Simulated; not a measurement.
**AlP (F-43m): the HSE06 gap against the k mesh of the hybrid**

Wanted: the cheapest k mesh of the hybrid that holds the HSE06 gap of AlP (F-43m).

Main program and level: unnamed code; DFT, HSE06, plane waves, PAW; PAW set soft_1.

**1. Set-up**

Symmetry: F-43m, No. 216, cubic system. Conventional cell: a = 5.473 Å, b = 5.473 Å, c = 5.473 Å, α = 90.00°, β = 90.00°, γ = 90.00°. Nearest to Al lie 4 P at 2.37 Å. Nearest to P lie 4 Al at 2.37 Å. Farther neighbours are not listed.

The cell and positions are those that the Materials Project relaxed with its own functionals (PBE, PBE+U or r2SCAN), kept fixed.

**2. k mesh of the hybrid: 2×2×2**

input.yaml reads:

```yaml
crystal:
  lattice:
    - [0.0, 2.736483713, 2.736483713]
    - [2.736483713, 0.0, 2.736483713]
    - [2.736483713, 2.736483713, 0.0]
  atoms:
    - { symbol: Al, position: [0.0, 0.0, 0.0] }
    - { symbol: P, position: [0.75, 0.75, 0.75] }
kpoints:
  mp_grid: { grid: [2, 2, 2] }
  band_path:
    path:
      - [0.0, 0.0, 0.0]
      - [-0.5, -0.5, 0.0]
      - [-0.375, -0.375, 0.25]
      - [-0.375, 0.0, 0.375]
      - [0.0, 0.0, 0.5]
      - [-0.5, -0.25, 0.25]
    npoints: 1
hamiltonian:
  xc: hse06
  pseudopotentials: { kind: paw, paw: { folder: soft_1 } }
scf:
  occupations: { method: fixed }
  n_extra_bands: 4
output:
  eigenvalues: true
  write_density: true
  write_potential: true
  elf: true
  volumetric_format: npy
```

Launch:

```bash
$ dft run input.yaml --threads 3 --pin off --max-ram 92160MiB --backend cuda --events-out ev --progress --plain --runs-dir out --devices 1 --max-vram 13GiB
```

Numbers of over 12 decimals in the logs are rounded to 6 here.

The program printed:

```text
scf.n_extra_bands = 4 over 4 filled bands (N_el = 8.0): the run solves 8 bands
exact exchange: scf.exx.singularity resolves to wigner_seitz, which cuts the screened interaction at the faces of the exchange supercell's Wigner-Seitz cell, so that each pair interacts once, at the shortest of its separations (the periodic images that this leaves out come, for a point-like exchange hole, to about 0.131 eV on a filled level). The cut falls within the interaction's reach, and what an exchange supercel [...]
GPUs: using 1 of 1 available (devices: 1).
Engine: dft, x86_64-unknown-linux-gnu
Pseudopotentials: kind: paw
Pseudopotential: Al, paw, valence charge 3, recommended cutoff 420 eV (normal), soft_1/Al.paw
Pseudopotential: P, paw, valence charge 5, recommended cutoff 420 eV (normal), soft_1/P.paw
Functional definition: HSE06
  parameter a = 0.25
  parameter omega = 0.11/bohr
  exchange = pbe_x - a*pbe_x_sr(omega) + a*exact_x_sr(omega)
  correlation = pbe_c
davidson cushion auto → on  (no smearing: the cushion is to keep the highest requested band from converging to the state above it; pin scf.eigensolver.cushion to override)
device memory: the entry about to start is reckoned to put 0.7 GiB on a device that reports 50.0 GiB free (of which the cap on the GPU budget leaves the run 13.0 GiB)
GPU FFT provider: cuFFT
GPU libraries: cuBLAS 13.8.2, cuFFT 12.4.0, cuSOLVER 12.3.4
Crystal: 2 atoms, lattice volume = 40.983 Å³
Basis set: ecut = 420 eV, 821 PW (Γ)
Bands: 8, of which v1, the nominal top of the filled ones, is band 4 counted from 1 (3 counted from 0)
Symmetry: 24 space group operations
Space group: F-43m (ITA 216), of the structure as read, at distance tolerance 3.4e-5 Å
k-points: 3 of 8
Non-local potential: Al, projectors of the file, l = 0: 2, l = 1: 2, l = 2: 1
Non-local potential: P, projectors of the file, l = 0: 2, l = 1: 2, l = 2: 1
PAW form: soft (Blöchl's): semilocal exchange-correlation on the pseudo side does not see the compensation charge
PAW frozen core: Al, regenerated for the run's functional, and the local potential with it (the file was generated under x = pbe(κ = 0.804, μ = 0.219515), c = pbe(β = 0.066725))
PAW frozen core: P, regenerated for the run's functional, and the local potential with it (the file was generated under x = pbe(κ = 0.804, μ = 0.219515), c = pbe(β = 0.066725))
PAW one-centre angular grid: Al, 110 points (default); XC on 64 Gauss nodes
PAW one-centre angular grid: P, 110 points (default); XC on 64 Gauss nodes
Initial density: superposition of atomic densities (chi_scale 0.1, normalization cell, long waves kept (reshape's long-wave potential 0.00 eV rms))
Initial wavefunctions: pseudopotential atomic-orbital guess
GPU buffer pool allocated for 19683 grid points (all kernels)
GPU transforms: local potential and band sums: pruned to the plane-wave sphere, on 25×25×25
Functional: x = pbe(κ = 0.804, μ = 0.219515), c = pbe(β = 0.066725), warm-up for x = pbe(κ = 0.804, μ = 0.219515) + 0.25 (exact − pbe) at short range (hse, ω = 0.207870 Å⁻¹), c = pbe(β = 0.066725); HSE06 as pw.x's `hse` composes it (authors' and Libxc's form: `xc: wpbeh`)
SCF iter   1: F=—  HF=-1293.151343 eV  |F-HF|=—  |Δ(HF+E_count)|=         —  Δρ=5.73e-2  dr2=1.95e0  ethr=1.00e-1  ⟨swp⟩=4.3  Hψ=96  notcnv=0
preconditioner: auto → none  [insulator: Δε(μ)=2.153 eV  Ē_g=10.083 eV  n_scr=8 (ndim 8)  ℏωp=16.4 eV  f_vac=0.000]
iter 2 solved again at ethr=2.27e-3 eV; its pass at ethr=2.44e-2 eV (dr2=1.82e-1 eV) is discarded
SCF iter   2: F=—  HF=-1292.627820 eV  |F-HF|=—  |Δ(HF+E_count)|=   5.24e-1  Δρ=2.40e-2  dr2=1.79e-1  ethr=2.27e-3  ⟨swp⟩=3.3  Hψ=128  notcnv=0  defer=2
SCF iter   3: F=—  HF=-1292.614051 eV  |F-HF|=—  |Δ(HF+E_count)|=   1.38e-2  Δρ=8.01e-3  dr2=2.13e-2  ethr=2.24e-3  ⟨swp⟩=2.0  Hψ=60  notcnv=0
SCF iter   4: F=-1292.616532 eV  HF=-1292.616372 eV  |F-HF|=1.59e-4  |Δ(HF+E_count)|=   2.32e-3  Δρ=7.65e-4  dr2=1.82e-4  ethr=2.67e-4  ⟨swp⟩=2.0  Hψ=124  notcnv=0
[...]
Frozen-core exchange: fock
SCF iter   1: F=—  HF=-1293.690232 eV  |F-HF|=—  |Δ(HF+E_count)|=         —  Δρ=2.89e-3  dr2=3.08e-3  ethr=2.28e-5  ⟨swp⟩=6.7  Hψ=123  notcnv=0
preconditioner: auto → none  [insulator: Δε(μ)=2.326 eV  Ē_g=11.143 eV  n_scr=8 (ndim 8)  ℏωp=16.4 eV  f_vac=0.000]
SCF iter   2: F=—  HF=-1293.689212 eV  |F-HF|=—  |Δ(HF+E_count)|=   1.02e-3  Δρ=8.94e-4  dr2=4.39e-4  ethr=2.28e-5  ⟨swp⟩=2.7  Hψ=62  notcnv=0
SCF iter   3: F=—  HF=-1293.690838 eV  |F-HF|=—  |Δ(HF+E_count)|=   1.63e-3  Δρ=3.45e-4  dr2=3.39e-5  ethr=3.86e-6  ⟨swp⟩=3.7  Hψ=83  notcnv=0
SCF iter   4: F=—  HF=-1293.690828 eV  |F-HF|=—  |Δ(HF+E_count)|=   9.92e-6  Δρ=3.68e-5  dr2=4.91e-6  ethr=3.83e-7  ⟨swp⟩=2.7  Hψ=62  notcnv=0
SCF iter   5: F=—  HF=-1293.690868 eV  |F-HF|=—  |Δ(HF+E_count)|=   3.94e-5  Δρ=8.46e-5  dr2=2.66e-6  ethr=3.51e-9  ⟨swp⟩=4.7  Hψ=111  notcnv=0
SCF iter   6: F=-1293.690867 eV  HF=-1293.690867 eV  |F-HF|=1.37e-9  |Δ(HF+E_count)|=   1.03e-6  Δρ=3.13e-6  dr2=1.08e-7  ethr=3.51e-9  ⟨swp⟩=4.0  Hψ=91  notcnv=0
SCF 2 stopped early in 6 iterations: F = -1293.690867 eV  dr2 = 1.08e-7
  greatest PAW one-centre occupation: 0.726 electrons in one spin orbital (limit 2), on the P atom at site 1 (counted from 0), in its partial waves of l = 0
hybrid outer 1: dexx = +2.058e-3 eV, tail = 1.30e-6 eV
GPU FFT provider: cuFFT
GPU libraries: cuBLAS 13.8.2, cuFFT 12.4.0, cuSOLVER 12.3.4
GPU buffer pool allocated for 19683 grid points (all kernels)
GPU transforms: local potential and band sums: pruned to the plane-wave sphere, on 25×25×25
Exchange kernel: α = 0.2500, screened, ω = 0.2079 Å⁻¹, Wigner–Seitz truncation, v(0) = 692.7642 eV·Å³, q-mesh 2×2×2, nearest image of the exchange supercell L = 7.74 Å, pair-density grid 15×15×15, without the augmentation charges, whose exchange is taken in its separable form by FFT convolution over the k-point mesh (sized by the pseudopotential files, 24×24×24 at the most), smooth part of the exact exchange by density-matrix convolution in up to 125.4 MiB of GPU memory as planned if the GPU has room (build and FFT work areas not counted)
Frozen-core exchange: fock
SCF iter   1: F=—  HF=-1293.690858 eV  |F-HF|=—  |Δ(HF+E_count)|=         —  Δρ=1.27e-5  dr2=5.59e-8  ethr=8.12e-8  ⟨swp⟩=2.3  Hψ=62  notcnv=0
preconditioner: auto → none  [insulator: Δε(μ)=2.355 eV  Ē_g=11.155 eV  n_scr=8 (ndim 8)  ℏωp=16.4 eV  f_vac=0.000]
iter 2 solved again at ethr=1.72e-11 eV; its pass at ethr=6.37e-10 eV (dr2=1.38e-9 eV) is discarded
SCF iter   2: F=-1293.690858 eV  HF=-1293.690858 eV  |F-HF|=1.09e-9  |Δ(HF+E_count)|=   1.14e-8  Δρ=3.76e-6  dr2=4.71e-9  ethr=1.72e-11  ⟨swp⟩=3.3  Hψ=153  notcnv=0
SCF 3 converged in 2 iterations: F = -1293.690858 eV  dr2 = 4.71e-9
hybrid outer 2: dexx = +2.296e-8 eV, tail = 9.84e-9 eV, Δε = 2.73e-4 eV (about 2.82e-5 eV left of the loop's levels)
device memory: the entry about to start is reckoned to put 0.3 GiB on a device that reports 52.8 GiB free (of which the cap on the GPU budget leaves the run 13.0 GiB)
NSCF: frozen V_eff on 6 k-points
hybrid SCF converged: 2 outer / 8 inner (+4 warm-up), last move |dexx| = 2.30e-8 eV, tail = 9.84e-9 eV
Stability not checked: this state was not tested for a lower state beside it, because the functional holds exact exchange (a hybrid, or Hartree-Fock), whose exchange loop this test does not read (fock_operator; see scf.lower_state_search)
Free energy (F): -1293.690858 eV
Frozen-core exchange: fock
Harris-Foulkes:  -1293.690858 eV  (|F-HF|=1.09e-9)
Internal energy: -1293.690858 eV  (E = F + TS)
E sigma→0 (E₀):  -1293.690858 eV
Fermi energy:    4.673752 eV
--- Per-component energies (eV) ---
  E_band       = 0.838360
  E_kinetic    = 97.160943
  E_local      = -82.430537  (includes V_loc(G=0)·N_el)
  E_nonlocal   = 41.018750
  E_hartree    = 27.902180
  E_xc         = -91.113134
  E_vxc        = -75.016095  (∫ρ·V_xc dr)
  E_exx        = -12.179990  (= α·E_x^exact, valence–valence)
  E_paw        = -1037.208631  (= ΣΔE_a)
  E_vpaw       = -11.339118  (= ΣTr[D̂ρ^β])
  E_aug_tail   = -0.000002  (compensation charges beyond the density's cutoff)
  E_ewald      = -236.719938
  E_core_change = -0.120500  (= ΣΔE_core)
  E_smearing   = -0.000000  (= −TS)
  E_closure    = -0.000000  (closes the sum)
  Σ components = -1293.690858   (vs F -1293.690858, Δ=0.00e0)
--- Band table (eV) ---
  k-point 0: bands = ["-7.8749", "4.6738", "4.6738", "4.6738", "9.1288", "10.1692", "10.1692", "10.1692"]
  k-point 1: bands = ["-5.9962", "-1.2699", "3.8478", "3.8478", "8.4548", "10.4120", "10.4120", "14.0033"]
  k-point 2: bands = ["-5.2395", "-1.0677", "2.4017", "2.4017", "7.0289", "8.0072", "17.0745", "17.0745"]
```

The job ended after 5.2 s (1 × NVIDIA H100 80GB HBM3 (shared by 6 runs) with 3 threads of AMD EPYC 7R13 (Zen 3), shared host; peak memory 0.99 GiB; 5.3 s of CPU time).

Numbers from this step:

* gap: 2.355 eV
* valence top at: Γ
* conduction bottom at: X
* least direct gap: 4.455 eV
* exact-exchange fraction: 0.25

The gap is indirect, with the least direct gap 2.10 eV higher.

**3. k mesh of the hybrid: 6×6×6**

input.yaml, as its differences from that of step 2:

```diff
@@ -9,3 +9,3 @@
 kpoints:
-  mp_grid: { grid: [2, 2, 2] }
+  mp_grid: { grid: [6, 6, 6] }
   band_path:
@@ -27,5 +27 @@
   eigenvalues: true
-  write_density: true
-  write_potential: true
-  elf: true
-  volumetric_format: npy
```

The program printed:

```text
[...]
GPUs: using 1 of 1 available (devices: 1).
[...]
GPU FFT provider: cuFFT
GPU libraries: cuBLAS 13.8.2, cuFFT 12.4.0, cuSOLVER 12.3.4
Crystal: 2 atoms, lattice volume = 40.983 Å³
Basis set: ecut = 420 eV, 821 PW (Γ)
Bands: 8, of which v1, the nominal top of the filled ones, is band 4 counted from 1 (3 counted from 0)
[... 1 set-up line as in the run before ...]
[...]
k-points: 16 of 216 (time reversal used)
[...]
SCF 3 converged in 2 iterations: F = -1295.445653 eV  dr2 = 2.95e-9
[...]
NSCF: frozen V_eff on 6 k-points
[...]
Free energy (F): -1295.445653 eV
Frozen-core exchange: fock
[...]
Internal energy: -1295.445653 eV  (E = F + TS)
E sigma→0 (E₀):  -1295.445653 eV
Fermi energy:    4.492730 eV
[...]
--- Band table (eV; the first three rows and the last of 16) ---
[...]
```

The job ended after 8.7 s (1 × NVIDIA H100 80GB HBM3 (shared by 6 runs) with 3 threads; peak memory 1.1 GiB; 13 s of CPU time).

Numbers from this step:

```
gap                  : 2.280 eV
valence top at       : Γ
conduction bottom at : X
least direct gap     : 4.184 eV
```

The gap is 2.280 eV, −0.075 eV from the run before at this level.

**4. The series**

Differences are against the last row; a negative gap means that bands overlap, and a run with a band path holds that path's time. Times are wall times on 1 × NVIDIA H100 80GB HBM3 (shared by 6 runs) with 3 threads of AMD EPYC 7R13 (Zen 3), shared host, good to a factor of about two.

```csv
k mesh of the hybrid,gap (eV),direct gap (eV),gap error (eV),energy error (meV/atom),irreducible k,time
2×2×2,2.355,4.455,+0.075,+877.4,3,5.2 s
6×6×6,2.280,4.184,+0.000,+0.0,16,8.7 s
```

**5. Summary of results**

* 2×2×2: 2.355 eV
* 6×6×6: 2.280 eV

The gap holds to 0.02 eV from 6×6×6 on, the last run itself, so the series does not show convergence. At 2×2×2 the gap is off by +0.075 eV and the energy by +877 meV/atom. The gap is read over the mesh and added points near the edges, so meshes differ mainly through the density and, for a hybrid, the exchange operator.

[Paths, hosts, dates, memory and timing lines, banners, echoed tables and standing remarks are left out of the program output.]

[Logs are printed without paths, hosts, clocks, repeated set-up lines and the standing remarks that a program may print on its own settings, such as how far it seeks lower states.]

[Runs of the session that timed out or met a known fault of the program may be left out.]

[Cells called generated may have been cut or substituted from an entry of the Crystallography Open Database or the Materials Project.]

[Hosts, paths, dates, database ids (printed as entryN), source tags and the programs' standing remarks are cut or masked in the printed files.]
